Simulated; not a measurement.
# Charge state −2 of V_Zn in ZnO (P6_3mc), part 2 of 2

One charge state (−2) of a vacancy in ZnO (P6_3mc), run in a cell of 72 host atoms with 1 Zn taken out.

Plane-wave PAW DFT, r2SCAN; relaxation and single points of a defect supercell at fixed charge in a uniform background.

So far: Starting point; Geometry, r2SCAN.

### Step 3. Single point on the relaxed structure

Level of this step: plane-wave PAW DFT, r2SCAN; single point of a charged defect supercell on the structure relaxed with r2SCAN; PAW set soft_1.

Defect states can disperse in a cell of this size, so the energy is taken again at a 2×2×2 shifted mesh, on the relaxed structure. This run also reports how far each state near the gap is spread.

The sampling is now a 2×2×2 shifted mesh.

File qm2.point/input.yaml:

```yaml
crystal:
  checkpoint: "../qm2.relax.run"
  host: checkpoint
total_charge: -2
basis:
  ecutwfc: 500
  xc_grid: 2
hamiltonian:
  xc: r2scan
  pseudopotentials: { kind: paw, paw: { folder: soft_1 } }
kpoints:
  mp_grid: { grid: [2, 2, 2], shift: [0.5, 0.5, 0.5] }
scf:
  occupations: { method: fermi_dirac, width: 0.01 }
  max_iter: 100
output:
  forces: true
  eigenvalues: true
  charged_corrections:
    epsilon: [5.3, 5.3, 5.34]
    static_epsilon: [10.07, 10.07, 10.93]
    defect_position: [0.444444, 0.555556, 0.500209]
  eigenstates: { localisation: true }
  populations: true
checkpoint:
  read: "../qm2.relax.run"
  write: "../qm2.point.run"
  compress: false
  write_wavefunctions: false
  write_every: 100000
```

Launch:

```sh
$ dft run input.yaml --threads 8 --pin off --max-ram 15073MiB --backend cpu --events-out ev --progress --plain --runs-dir out
```

Numbers of over 12 decimals in the logs are rounded to 6 here.

The program printed:

```text
[...]
crystal.checkpoint: the structure is that of <dir>, a `relax` run, at its step 6: its result, under r2scan at a charge of -2 e; 71 atoms read, 0 with a starting moment; crystal.structure_sha256 for this input is
[...]
Crystal: 71 atoms, lattice volume = 812.558 Å³
Basis set: ecut = 500 eV, 20719 PW (Γ), exchange–correlation on 144×144×150 points (8 copies of the dense FFT grid, shifted against one another)
Bands: 390, of which v1, the nominal top of the filled ones, is band 319 counted from 1 (318 counted from 0)
Symmetry: 1 space group operations
[...]
k-points: 4 of 8 (time reversal used)
[...]
SCF iter   8: F=-136870.404173 eV  HF=-136870.404173 eV  |F-HF|=9.31e-10  |Δ(HF+E_count)|=   1.63e-8  Δρ=5.93e-7  dr2=5.03e-9  dr2_τ=1.11e-10  ethr=1.57e-11  ⟨swp⟩=4.0  Hψ=4652  notcnv=0
SCF 1 converged in 8 iterations: F = -136870.404173 eV  dr2 = 5.03e-9
[...]
SCF converged after 8 iterations
Free energy (F): -136870.404173 eV
[...]
Internal energy: -136870.404173 eV  (E = F + TS)
E sigma→0 (E₀):  -136870.404173 eV
Fermi energy:    8.512579 eV
[...]
--- Forces (eV/Å), atoms counted from 1 ---
  atom   1  Zn    -0.01059082     0.01121897    -0.00637526
  atom   2  Zn     0.01109703    -0.00590166     0.01197527
  [... 6 atoms left out ...]
  atom   9  Zn    -0.02114446     0.00725436     0.00028210
  [... 1 atom left out ...]
  atom  11  O     -0.00792165    -0.02089349    -0.00078862
  [... 1 atom left out ...]
  atom  13  Zn    -0.00864482     0.00731388     0.00371663
  [... 19 atoms left out ...]
  atom  33  Zn    -0.01058062     0.00735175     0.00481484
  [... 1 atom left out ...]
  atom  35  O      0.01273400    -0.00748993    -0.01284799
  [... 1 atom left out ...]
  atom  37  Zn    -0.00880349     0.00669482     0.01370720
  [... 1 atom left out ...]
  atom  39  O     -0.00523898     0.00275577     0.02347968
  atom  40  Zn    -0.01389310     0.01375530    -0.00133275
  [... 1 atom left out ...]
  atom  42  O      0.01437600     0.01605805    -0.00091501
  [... 1 atom left out ...]
  atom  44  Zn    -0.00581960     0.00460343     0.00487896
  [... 27 atoms left out ...]
  max |Σ_I F_I| component: 1.85e-3 eV/Å
[...]
F Makov-Payne    = n/a  (the rows are of the electrons' constant alone; dft place-levels tells what screens the charge)
[...]
--- Band table (eV) ---
[...]
[... further k-points left out ...]
--- Löwdin populations: 71 sites ---
  site symbol       q [e]
     0     Zn     10.5170
     1     Zn     10.5138
  [... 6 atoms left out ...]
     8     Zn     10.5173
  [... 1 atom left out ...]
    10      O      7.3123
  [... 1 atom left out ...]
    12     Zn     10.5082
  [... 19 atoms left out ...]
    32     Zn     10.5173
  [... 1 atom left out ...]
    34      O      7.3115
  [... 1 atom left out ...]
    36     Zn     10.5082
  [... 1 atom left out ...]
    38      O      7.3212
    39     Zn     10.5173
  [... 1 atom left out ...]
    41      O      7.3124
  [... 1 atom left out ...]
    43     Zn     10.5081
  [... 27 atoms left out ...]
  spilling = 0.009483 (of n_electrons = 638.000000)
```

The job ended after 74 s (8 threads of Arm Neoverse V2, shared host; peak memory 7.1 GiB; 9.6 min of CPU time).

In the SCF lines HF is the Harris–Foulkes energy and dr2 the Hartree energy of the density residual, in eV; the loop may stop once dr2 is under the threshold and the program's other checks hold. Hψ counts applications of the Hamiltonian.

Under r2SCAN at a 2×2×2 shifted mesh the largest force component on this structure is 0.02 eV/Å.

States next to the filling edge at the first k-point, on the run's own zero (eigenstates.tsv). The participation number counts the atoms that a state is spread over, of 71; bands count from 0.

| spin | band | energy (eV) | occupation | participation | largest share on | share |
| --- | --- | --- | --- | --- | --- | --- |
| both | 313 | 6.960 | 2.00 | 35.3 | O39 | 0.09 |
| both | 314 | 7.001 | 2.00 | 30.0 | O42 | 0.11 |
| both | 315 | 7.088 | 2.00 | 29.5 | O11 | 0.11 |
| both | 316 | 7.180 | 2.00 | 15.9 | O11 | 0.19 |
| both | 317 | 7.301 | 2.00 | 11.7 | O39 | 0.20 |
| both | 318 | 7.489 | 2.00 | 9.2 | O35 | 0.26 |
| both | 319 | 10.072 | 0.00 | 69.0 | O7 | 0.02 |
| both | 320 | 10.906 | 0.00 | 57.8 | O62 | 0.03 |
| both | 321 | 11.035 | 0.00 | 57.7 | Zn34 | 0.03 |
| both | 322 | 11.265 | 0.00 | 67.1 | O24 | 0.02 |
| both | 323 | 11.850 | 0.00 | 56.1 | O27 | 0.03 |

Under r2SCAN at the first k-point of a 2×2×2 shifted mesh, the highest filled state is spread over 9 of 71 atoms, and the lowest empty one, 2.58 eV above it, is spread over 69 of 71 atoms.

Löwdin populations of the atoms near the centre, and their excess over far atoms of the same element, which can also hold differences between inequivalent host sites (the log counts sites from 0):

| atom | distance from the centre (Å) | electrons | excess |
| --- | --- | --- | --- |
| O35 | 2.00 | 7.311 | -0.024 |
| O42 | 2.01 | 7.312 | -0.023 |
| O11 | 2.02 | 7.312 | -0.024 |
| O39 | 2.10 | 7.321 | -0.015 |
| Zn44 | 3.06 | 10.508 | -0.006 |
| Zn13 | 3.07 | 10.508 | -0.006 |
| Zn37 | 3.07 | 10.508 | -0.006 |
| Zn40 | 3.08 | 10.517 | 0.003 |

From the caveats of place-levels on the r2SCAN run of this state at a 2×2×2 shifted mesh, each cut to its opening words:

- charge −2: it parts from the run at its places by a charge that spreads by about 2.4 Å along one vector (1.4 Å or more is wide), by its potential at epsilon [5.3, 5.3, [...]
- charge −2: its alignment with the host at atomic sites is doubtful: the mean over the far sites moves by +0.0587 eV from their farther parts to their nearer, more than [...]

### Step 4. Summary of results

- charge: −2
- total moment: none, the run has no spin polarisation
- energy gained in the first finished relaxation of this state as set up: 2.56 eV, from the randomly displaced start
- largest displacement from the ideal sites: 0.16 Å
- atoms nearest to the centre: O 2.00, O 2.01, O 2.02, O 2.10, Zn 3.06, Zn 3.07, Zn 3.07, Zn 3.08, Zn 3.08, Zn 3.09, Zn 3.11, Zn 3.12, Zn 3.12, Zn 3.13 Å
- highest filled state at the first k-point: spread over 9 of 71 atoms
- lowest empty state at the first k-point: 2.58 eV above it, spread over 69 of 71 atoms

What this shows: At charge −2 the cell relaxes by 2.56 eV from its start (a figure that depends in part on that start) in its first finished relaxation; after the last one (r2SCAN) atoms stand up to 0.16 Å from the ideal sites; at the first k-point the highest filled state is spread over 9 of 71 atoms and the lowest empty one lies 2.58 eV above it. place-levels (r2SCAN) holds charge −2 at 0 μB, and puts (−1/−2) at 0.65 eV above the valence top, with a gap of 1.30 eV. The energy fell by 2.556 eV from the randomly displaced start; against the sites as typed, O39 ends farthest off, by 0.16 Å, once the mean shift is taken out. Against a neutral run at the same places, place-levels reads the difference in charge as wide (2.43 Å where it is widest against the cell, wide from 1.43 Å); the carrier so read can be that of either run. Limits: r2SCAN makes the gap too small and tends to spread out bound carriers.

[Logs are printed without paths, hosts, clocks, repeated set-up lines and the standing remarks that a program may print on its own settings, such as how far it seeks lower states.]

[Hosts, paths, dates, database ids (printed as entryN), source tags and the programs' standing remarks are cut or masked in the printed files.]

[A defect's name tells the site on which it was built; relaxed atoms can leave that site.]

[For some hosts the program warned that the k-mesh of the response run may be too coarse for force constants and the static dielectric constant; such warnings are not shown here.]
